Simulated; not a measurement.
Computed results, one entry a study. Some values are withheld and marked by numbers in brackets.

**Pb_Al in AlGaN2 from one Python script**

The cell holds 72 atoms: 17 Al, 18 Ga, 36 N and 1 Pb. Its edges and angles: a = 9.440 Å, b = 9.440 Å, c = 10.193 Å, α = 90.0°, β = 90.0°, γ = 120.0°. It derives from AlGaN2 (space group P3m1). Nearest the centre at fractional (0.667, 0.667, 0.500): Pb65 at 0.00 Å, N68 at 1.90 Å, N71 at 1.91 Å, N47 at 1.91 Å, N39 at 1.91 Å, Ga70 at 3.12 Å, Ga46 at 3.12 Å, Ga38 at 3.12 Å.

```
method            : plane-wave PAW DFT, PBEsol; Python script: charge states of a defect supercell, host, and levels with image-charge correction and alignment
program           : unnamed code
settings          : 1x1x1 shifted 0.25 0.25 0.25 k-mesh, twin task dl-26d1f88a9533057a
cost              : 1 run, 7.5 min in all on 4 threads of Arm Neoverse V1, shared host (the runs of this entry)
notes             : Only the listed charges were run, so further levels can’t show. Keep in mind: one k-point off the zone centre stands for the whole zone; PBEsol makes the gap too small and tends to spread out bound carriers; where a gas molecule sets a chemical potential or the host’s formation energy, its binding is uncorrected; spin–orbit coupling, which can matter with heavy atoms, is left out.
gap of the host   : 2.83 eV
level (0/minus 1) : [1]
```

Fill in the bracketed values.

[1] level (0/minus 1) (Al17Ga18PbN36 (Pb_Al)): 2.38 eV from the valence top. Between neighbouring charges the script places (0/−1) at 2.38 eV above the valence top, in a gap of 2.83 eV.

[Logs are printed without paths, hosts, clocks, repeated set-up lines and the standing remarks that a program may print on its own settings, such as how far it seeks lower states.]

[Hosts, paths, dates, database ids (printed as entryN), source tags and the programs' standing remarks are cut or masked in the printed files.]
